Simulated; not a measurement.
# How little is enough? Convergence of the optics of ZrSeS (model structure)

Aim: the cheapest settings that give the static response of ZrSeS (model structure) within 1 % of the best run.

Program: an electronic-structure code. Level of theory: DFT, PBE, plane-wave PAW, default files, scalar-relativistic, independent-particle optical response without local fields. Results are calculated unless marked as measured.

## 1. The starting structure

The cell holds 3 atoms: 1 Zr, 1 Se and 1 S. Cell: a = 3.611 Å, b = 3.611 Å, c = 29.845 Å, α = 90.0°, β = 90.0°, γ = 120.0°. All Ti replaced by Zr in a single layer of TiSeS. Vacuum lies along c. The height across the vacuum is the one that the program set for its solve, not the one typed.

## 2. Relaxation

The structure was built or cut out here, so it is relaxed before any spectrum is computed.

The input, input.yaml:

```yaml
crystal:
  lattice:
    - [3.61058387, 0.0, 0.0]
    - [-1.80529194, 3.12685736, 0.0]
    - [0.0, 0.0, 18.92030911]
  atoms:
    - { symbol: Zr, position: [0.0, 0.0, 0.49288607] }
    - { symbol: Se, position: [0.66666667, 0.33333333, 0.57988003] }
    - { symbol: S, position: [0.33333333, 0.66666667, 0.42011997] }
  periodic: [true, true, false]
kpoints:
  mp_grid: { grid: [7, 7, 1] }
scf:
  occupations: { method: fermi_dirac, width: 0.05 }
hamiltonian:
  xc: pbe
  pseudopotentials: { kind: paw }
output:
  forces: true
  stress: true
relax:
  f_tol: 0.02
  max_steps: 50
  cell: {}
```

Started as:

```console
$ dft run input.yaml --threads 4 --pin off --max-ram 8192MiB --backend cpu --events-out ev --progress --plain --runs-dir out
```

Numbers of over 12 decimals in the logs are rounded to 6 here.

Output:

```text
[...]
F+E_penalty+E_count = -10559.35380237 eV   max|allowed force component| = 4.819e-3 eV/Å   (the final SCF, on the basis selected at the relaxed cell)
  cell:  # Å, volume = 362.2789 Å³
    - [3.743841, 2.9932936373060007e-9, 0]
    - [-1.871920, 3.242261, 0]
    - [0, 0, 29.845419]
  atoms:
    - { symbol: Zr, position: [-2.181994244579462e-19, -1.0909971222897385e-19, 0.312668] }
    - { symbol: Se, position: [0.666667, 0.333333, 0.367515] }
    - { symbol: S, position: [0.333333, 0.666667, 0.266223] }
[key lines of the parts left out:]
SCF converged after 10 iterations
Free energy (F): -10559.353802 eV
Fermi energy:    -5.512618 eV
P = ½ c Tr σ = 0.0088 N/m
```

Run time: 8.5 s. Hardware: 4 threads of Arm Neoverse V2, shared host; peak memory 0.6 GiB; 31 s of CPU time.

The relaxation ends with a largest force component of 0.0048 eV/Å.

## 3. Ground state and bands

First the ground state: is it a metal or has it a gap?

The input, input.yaml:

```yaml
crystal:
  lattice:
    - [3.7438409158, 3.0e-09, 0.0]
    - [-1.8719204605, 3.2422613393, 0.0]
    - [0.0, 0.0, 29.8454194373]
  atoms:
    - { symbol: Zr, position: [0.0, 0.0, 0.3126678195] }
    - { symbol: Se, position: [0.6666666667, 0.3333333333, 0.3675145192] }
    - { symbol: S, position: [0.3333333333, 0.6666666667, 0.2662230542] }
  periodic: [true, true, false]
kpoints:
  mp_grid: { grid: [7, 7, 1] }
  band_path:
    path:
      - [0.0, 0.0, 0.0]
      - [0.5, 0.0, 0.0]
      - [0.33333333, 0.33333333, 0.0]
      - [0.0, 0.0, 0.0]
    npoints: 16
scf:
  occupations: { method: fermi_dirac, width: 0.05 }
  n_extra_bands: 7
hamiltonian:
  xc: pbe
  pseudopotentials: { kind: paw }
output:
  forces: true
  stress: true
  populations: true
  write_bands: true
```

Output:

```text
[...]
Crystal: 3 atoms, lattice volume = 362.279 Å³
Basis set: ecut = 420 eV, 7131 PW (Γ), exchange–correlation on 54×54×400 points (8 copies of the dense FFT grid, shifted against one another)
Bands: 24, of which v1, the nominal top of the filled ones, is band 17 counted from 1 (16 counted from 0)
[...]
k-points: 8 of 49 (time reversal used)
[...]
SCF 1 converged in 8 iterations: F = -10559.353802 eV  dr2 = 3.64e-9
[...]
SCF converged after 8 iterations
Free energy (F): -10559.353802 eV
[...]
Fermi energy:    -5.512596 eV
[...]
```

It took 5.5 s on 4 threads; peak memory 0.71 GiB.

There is a gap, 0.74 eV on the path, so no carriers' term is needed.

## 4. Spectrum

With the density converged, the vertical transitions are summed over the zone.

input.yaml, the sections that differ from step 3:

```yaml
kpoints:
  mp_grid: { grid: [7, 7, 1] }
scf:
  occupations: { method: fixed }
output:
  optics:
    e_range: [0, 15]
    de: 0.05
    sigma: 0.15
    nscf_kmesh: { grid: [18, 18, 1] }
    bands: { spectra_wanted_up_to: 15 }
# crystal, hamiltonian: as in step 3
```

Output:

```text
[...]
Crystal: 3 atoms, lattice volume = 362.279 Å³
Basis set: ecut = 420 eV, 7131 PW (Γ)
Bands: 21, of which v1, the nominal top of the filled ones, is band 17 counted from 1 (16 counted from 0)
[...]
k-points: 8 of 49 (time reversal used)
[...]
SCF 1 converged in 11 iterations: F = -10559.353862 eV  dr2 = 8.34e-12
[...]
SCF converged after 11 iterations
Free energy (F): -10559.353862 eV
[...]
Fermi energy:    -5.871262 eV
[...]
(head of the table of spectra)
# eps_inf(xx yy zz) = 3.723157 3.723157 2.295870
# eps_inf_bands = all
# eps_inf_summed_bands(xx yy zz) = 3.716711 3.716711 2.289575
# eps_inf_completed(xx yy zz) = 3.723157 3.723157 2.295870
# k_sum = mesh_cells
# eps2_relative_error = 0.0008
# eps_inf_relative_error = 0.0040
# f_sum_n_eff(xx yy zz) = 20.943999 20.943999 20.966997 of n_electrons = 34.000000
# f_sum_n_eff_momentum_only(xx yy zz) = 21.768089 21.768089 21.810457
# n_bands = 79
# n_bands_set_by = photon_energy
# valid_up_to_ev = 21.184528
# evaluated_top_ev = 73.200000
# all_electron_strengths = true
# band_completion = completed
# lanczos_steps = 5
# wanted_up_to_ev = 15.000000
# change_inside_cells = 0.0001 (estimated)
```

Run time: 67 s. Hardware: 4 threads; peak memory 1.5 GiB.

The absorbance of the free sheet, E ∥ x or y has structure finer than the step of the table below, so its rows give means over 0.5 eV, whole bins alone (the curve runs from 0 to 15 eV). Peaks (eV: height): 1.95: 17.2, 4.00: 8.79, 5.35: 17.5, 7.35: 8.72, 8.65: 11.6, 12.25: 10.1.

Table of absorbance of the free sheet, E ∥ x or y by photon energy; means over each step:

photon energy (eV), absorbance of the free sheet, E ∥ x or y (%) and a bar:
```
      0.5        0.0 
      1.0        0.3 
      1.5        4.7 #########
      2.0       14.0 ##########################
      2.5        5.6 ##########
      3.0        2.9 #####
      3.5        4.3 ########
      4.0        8.1 ###############
      4.5       10.4 ###################
      5.0       14.9 ############################
      5.5       16.1 ##############################
      6.0       13.6 #########################
      6.5        8.2 ###############
      7.0        6.7 ############
      7.5        8.1 ###############
      8.0        7.3 ##############
      8.5        9.1 #################
      9.0        9.4 ##################
      9.5        8.6 ################
     10.0        9.0 #################
     10.5        7.6 ##############
     11.0        7.5 ##############
     11.5        8.4 ################
     12.0        8.4 ################
     12.5        8.7 ################
     13.0        8.1 ###############
     13.5        5.7 ###########
     14.0        5.1 ##########
     14.5        5.7 ###########
```

## 5. K-mesh of the sum at mesh points

A plain sum over mesh points converges slowly, because sharp features of the joint density of states are sampled at few places.

input.yaml: that of step 4 with these lines changed.

```diff
@@ -22,3 +22,4 @@
     sigma: 0.15
-    nscf_kmesh: { grid: [18, 18, 1] }
+    nscf_kmesh: { grid: [7, 7, 1] }
+    kdotp_interpolation: "off"
     bands: { spectra_wanted_up_to: 15 }
```

The other runs of the series differ from it in this setting alone.

```csv
k-mesh of the sum at mesh points,static polarisability along x (Å),against the last (%),curve against the last (%),time,memory (GiB)
7×7×1,7.928,+22.56,36.2,11 s,0.91
9×9×1,7.087,+9.56,25.2,16 s,0.93
12×12×1,6.637,+2.61,15.2,23 s,1
17×17×1,6.487,+0.28,7.7,38 s,1.2
22×22×1,6.47,+0.03,4.1,57 s,1.6
30×30×1,6.468,+0.00,0.0,98 s,2.3
```

The curve's departure is the area between Im ε of a run and of the last, over the area under the last, as far as both reach. Times are for 4 threads of Arm Neoverse V2, shared host.

The absorbance of the free sheet has structure finer than the step of the table below, so its rows give means over 0.5 eV, whole bins alone (the curve runs from 0 to 15 eV). Peaks (eV: height): 7×7×1 1.85: 26.4, 4.80: 18.6, 5.40: 21.3, 5.95: 17.6, 8.60: 13.8, 9.65: 12.0, 12.20: 10.8; 17×17×1 2.10: 15.1, 2.80: 5.34, 3.95: 9.04, 5.40: 18.3, 7.35: 8.96, 8.70: 12.0, 12.25: 9.88; 30×30×1 1.95: 17.2, 4.00: 8.79, 5.35: 17.5, 7.35: 8.73, 8.70: 11.7, 12.25: 10.2.

The runs together. The absorbance of the free sheet by photon energy; means over each step:

```
photon energy (eV)  7×7×1 (%)  17×17×1 (%)  30×30×1 (%)
               0.5          0            0            0
               1.0       1.69        0.340        0.257
               1.5       6.52         4.81         4.65
               2.0       15.3         14.2         14.0
               2.5       2.02         4.87         5.65
               3.0       4.32         3.07         2.80
               3.5       4.31         4.38         4.35
               4.0       7.91         8.10         8.08
               4.5       10.2         10.4         10.4
               5.0       14.8         14.9         14.9
               5.5       15.3         16.1         16.1
               6.0       14.2         13.7         13.6
               6.5       8.26         8.10         8.17
               7.0       6.57         6.78         6.70
               7.5       8.69         8.06         8.05
               8.0       6.01         7.35         7.35
               8.5       10.6         9.10         9.12
               9.0       8.44         9.34         9.41
               9.5       9.31         8.82         8.63
              10.0       8.50         8.87         8.97
              10.5       7.08         7.57         7.57
              11.0       8.38         7.48         7.46
              11.5       7.91         8.41         8.42
              12.0       8.66         8.45         8.41
              12.5       8.02         8.69         8.69
              13.0       8.21         8.18         8.13
              13.5       5.85         5.70         5.73
              14.0       5.66         5.08         5.12
              14.5       5.51         5.63         5.66
```

From 17×17×1 on, the result stays within 1 % of the last run, at 39 % of its time. The whole curve is within 5 % from 22×22×1 on.

## 6. K-mesh with k·p interpolation

Interpolation inside the mesh's cells should converge on much coarser meshes.

input.yaml: that of step 5 with these lines changed.

```diff
@@ -22,4 +22,3 @@
     sigma: 0.15
-    nscf_kmesh: { grid: [7, 7, 1] }
-    kdotp_interpolation: "off"
+    nscf_kmesh: { grid: [6, 6, 1] }
     bands: { spectra_wanted_up_to: 15 }
```

The other runs of the series differ from it in this setting alone.

```
k-mesh with k·p interpolation  static polarisability along x (Å)  against the last (%)  main peak (eV)  curve against the last (%)     time  memory (GiB)
                        6×6×1                              6.466                 -0.02            5.36                         0.1     17 s           1.2
                        9×9×1                              6.467                 -0.02            5.36                         0.1     30 s           1.3
                      12×12×1                              6.467                 -0.01            5.36                         0.1     39 s           1.3
                      18×18×1                              6.468                 -0.00            5.36                         0.1     67 s           1.5
                      24×24×1                              6.468                 +0.00            5.36                         0.0  1.7 min           2.1
```

Times are for 4 threads of Arm Neoverse V2, shared host.

The runs together. Table of absorbance of the free sheet by photon energy; read off at these points:

| photon energy (eV) | 6×6×1 (%) | 12×12×1 (%) | 24×24×1 (%) |
| --- | --- | --- | --- |
| 0.750 | 0 | 0 | 0 |
| 1.000 | 0.0210 | 0.0211 | 0.0207 |
| 1.250 | 1.61 | 1.60 | 1.61 |
| 1.500 | 4.03 | 4.05 | 4.04 |
| 1.750 | 10.5 | 10.5 | 10.5 |
| 1.950 | 17.2 | 17.2 | 17.2 |
| 2.000 | 16.7 | 16.7 | 16.7 |
| 2.250 | 9.13 | 9.12 | 9.13 |
| 2.500 | 5.32 | 5.28 | 5.31 |
| 2.750 | 3.56 | 3.55 | 3.56 |
| 3.000 | 2.72 | 2.71 | 2.72 |
| 3.250 | 2.83 | 2.83 | 2.84 |
| 3.500 | 4.11 | 4.11 | 4.11 |
| 3.750 | 6.73 | 6.73 | 6.73 |
| 4.000 | 8.78 | 8.78 | 8.78 |
| 4.250 | 6.98 | 6.98 | 6.98 |
| 4.500 | 10.1 | 10.1 | 10.1 |
| 4.750 | 14.8 | 14.8 | 14.8 |
| 5.000 | 14.2 | 14.2 | 14.2 |
| 5.250 | 16.9 | 16.9 | 16.9 |
| 5.350 | 17.5 | 17.5 | 17.5 |
| 5.500 | 16.4 | 16.4 | 16.4 |
| 5.750 | 14.6 | 14.6 | 14.6 |
| 6.000 | 14.2 | 14.2 | 14.2 |
| 6.250 | 10.9 | 10.9 | 10.9 |
| 6.500 | 7.80 | 7.81 | 7.80 |
| 6.750 | 6.57 | 6.57 | 6.57 |
| 7.000 | 6.17 | 6.17 | 6.17 |
| 7.250 | 8.45 | 8.46 | 8.46 |
| 7.500 | 8.05 | 8.03 | 8.03 |
| 7.750 | 7.36 | 7.37 | 7.36 |
| 8.000 | 7.86 | 7.86 | 7.86 |
| 8.250 | 6.21 | 6.20 | 6.21 |
| 8.500 | 9.33 | 9.35 | 9.34 |
| 8.650 | 11.6 | 11.6 | 11.6 |
| 8.750 | 11.2 | 11.2 | 11.2 |
| 9.000 | 9.21 | 9.21 | 9.21 |
| 9.250 | 8.30 | 8.30 | 8.31 |
| 9.500 | 8.41 | 8.39 | 8.40 |
| 9.750 | 9.81 | 9.81 | 9.81 |
| 9.800 | 9.87 | 9.88 | 9.88 |
| 10.000 | 8.75 | 8.74 | 8.74 |
| 10.250 | 8.21 | 8.21 | 8.21 |
| 10.500 | 7.55 | 7.55 | 7.56 |
| 10.750 | 7.01 | 7.00 | 7.01 |
| 11.000 | 7.45 | 7.45 | 7.46 |
| 11.250 | 8.01 | 8.02 | 8.01 |
| 11.500 | 8.47 | 8.47 | 8.47 |
| 11.750 | 8.59 | 8.60 | 8.59 |
| 12.000 | 7.61 | 7.61 | 7.61 |
| 12.250 | 10.1 | 10.1 | 10.1 |
| 12.500 | 8.23 | 8.23 | 8.23 |
| 12.750 | 8.32 | 8.32 | 8.33 |
| 13.000 | 8.45 | 8.45 | 8.45 |
| 13.250 | 6.72 | 6.72 | 6.73 |
| 13.500 | 5.61 | 5.60 | 5.61 |
| 13.750 | 5.31 | 5.31 | 5.31 |
| 14.000 | 4.93 | 4.92 | 4.92 |
| 14.250 | 5.53 | 5.54 | 5.54 |
| 14.500 | 5.78 | 5.78 | 5.78 |
| 14.750 | 5.06 | 5.06 | 5.07 |
| 15.000 | 4.36 | 4.36 | 4.35 |

Even the cheapest run, 6×6×1, lies within 1 % of the last. The whole curve is within 5 % from 6×6×1 on.

## 7. Number of bands

Each empty band adds transitions at higher energy and a little to the static response.

input.yaml: that of step 6 with these lines changed.

```diff
@@ -22,3 +22,3 @@
     sigma: 0.15
-    nscf_kmesh: { grid: [6, 6, 1] }
-    bands: { spectra_wanted_up_to: 15 }
+    nscf_kmesh: { grid: [18, 18, 1] }
+    bands: { spectra_wanted_up_to: 6 }
```

The other runs of the series differ from it in this setting alone.

```
number of bands  polarisability from the summed bands alone (angstrom)  against the last (%)  main peak (eV)     time  memory (GiB)
       29 bands                                                  6.246                 -3.36            5.36     34 s           1.1
       47 bands                                                  6.429                 -0.51            5.36     46 s           1.3
       79 bands                                                  6.452                 -0.16            5.36     67 s           1.5
      163 bands                                                   6.46                 -0.04            5.36  2.5 min           2.1
      307 bands                                                  6.463                 +0.00            5.36  7.5 min           3.9
```

Times are for 4 threads of Arm Neoverse V2, shared host.

The runs together. Table of absorbance of the free sheet, 29 bands = 79 bands = 307 bands by photon energy; read off at these points:

```
photon energy (eV)  absorbance of the free sheet, 29 bands = 79 bands = 307 bands (%)
             0.750                                                                  0
             1.000                                                             0.0209
             1.250                                                               1.61
             1.500                                                               4.05
             1.750                                                               10.5
             1.950                                                               17.2
             2.000                                                               16.7
             2.250                                                               9.12
             2.500                                                               5.29
             2.750                                                               3.56
             3.000                                                               2.71
             3.250                                                               2.83
             3.500                                                               4.11
             3.750                                                               6.73
             4.000                                                               8.79
             4.250                                                               6.98
             4.500                                                               10.1
             4.750                                                               14.8
             5.000                                                               14.1
             5.250                                                               16.9
             5.350                                                               17.5
             5.500                                                               16.4
             5.750                                                               14.6
             6.000                                                               14.2
```

From 47 bands on, the result stays within 1 % of the last run, at 10 % of its time. With the program's estimate for the higher bands added, the runs give 6.467 to 6.468, so the estimate removes most of this error.

## 8. Basis size

The basis has to describe filled and empty states alike.

input.yaml: that of step 7 with these lines changed.

```diff
@@ -17,2 +17,4 @@
   pseudopotentials: { kind: paw }
+basis:
+  ecutwfc: 230.0
 output:
@@ -23,2 +25,2 @@
     nscf_kmesh: { grid: [18, 18, 1] }
-    bands: { spectra_wanted_up_to: 6 }
+    bands: { spectra_wanted_up_to: 15 }
```

The other runs of the series differ from it in this setting alone.

| basis size | static polarisability along x (Å) | against the last (%) | main peak (eV) | curve against the last (%) | time | memory (GiB) |
| --- | --- | --- | --- | --- | --- | --- |
| 230 eV | 6.481 | +0.22 | 5.35 | 2.1 | 31 s | 1.1 |
| 290 eV | 6.483 | +0.24 | 5.35 | 0.6 | 40 s | 1.3 |
| 360 eV | 6.471 | +0.05 | 5.36 | 0.1 | 52 s | 1.4 |
| 420 eV | 6.468 | +0.01 | 5.36 | 0.1 | 67 s | 1.5 |
| 520 eV | 6.467 | -0.00 | 5.36 | 0.1 | 90 s | 1.7 |
| 670 eV | 6.467 | +0.00 | 5.36 | 0.0 | 2.1 min | 2.3 |

Times are for 4 threads of Arm Neoverse V2, shared host.

Even the cheapest run, 230 eV, lies within 1 % of the last. The whole curve is within 5 % from 230 eV on.

## 9. K-mesh of the static perturbation run

This series holds local fields and the functional's kernel, unlike the sums above. Perturbation theory needs no empty bands, but the field response converges with the mesh more slowly than the energy.

input.yaml, the sections that differ from step 8:

```yaml
kpoints:
  mp_grid: { grid: [5, 5, 1] }
dielectric:
  field_mesh: kpoints
# crystal, scf, hamiltonian: as in step 8
# basis: removed
# output: removed
```

The other runs of the series differ from it in this setting alone.

```
k-mesh of the static perturbation run  static polarisability along x (Å)  against the last (%)  time  memory (GiB)
                                5×5×1                              5.067                -15.88  11 s          0.83
                                6×6×1                              5.378                -10.72  15 s          0.93
                                9×9×1                              5.865                 -2.62  28 s           1.2
                              12×12×1                              6.023                 +0.00  44 s           1.7
```

Times are for 4 threads of Arm Neoverse V2, shared host.

The last two runs still differ by 2.6 %, so the k-mesh of the static perturbation run isn't converged to 1 % within this series.

## 10. Outcome

- k-mesh of the sum at mesh points: 17×17×1 (6.487 Å, 38 s)
- k-mesh with k·p interpolation: 6×6×1 (6.466 Å, 17 s)
- number of bands: 47 bands (6.429 angstrom, 46 s)
- basis size: 230 eV (6.481 Å, 31 s)
- k-mesh of the static perturbation run: not converged (6.023 Å, 44 s)

Settings that hold the static response within 1 %: k-mesh of the sum at mesh points: 17×17×1; number of bands (summed bands alone): 47 bands; basis size: 230 eV; k-mesh with k·p interpolation: 6×6×1. Not converged here: k-mesh of the static perturbation run. The static response is most sensitive to the k-mesh of the sum at mesh points, where the cheapest run is off by 22.6 %. For the whole curve within 5 %: k-mesh of the sum at mesh points: 22×22×1; k-mesh with k·p interpolation: 6×6×1; basis size: 230 eV. Converging each setting alone doesn't prove that they hold together. Convergence concerns the numerics only. In the base spectrum excitons and phonon-assisted transitions are missing, and so are local fields; PBE gaps are as a rule too small, which pulls the onset down and the polarisability up. In the base run ε includes the program's bounded estimate of what the bands above those summed add. In the base run the cell is 29.8 Å high, and the in-plane polarisability is (ε − 1) times that height over 4π; a run in another cell uses its own height.

[Logs are printed without paths, hosts, clocks, repeated set-up lines and the standing remarks that a program may print on its own settings, such as how far it seeks lower states.]

[Hosts, paths, dates, database ids (printed as entryN), source tags and the programs' standing remarks are cut or masked in the printed files.]
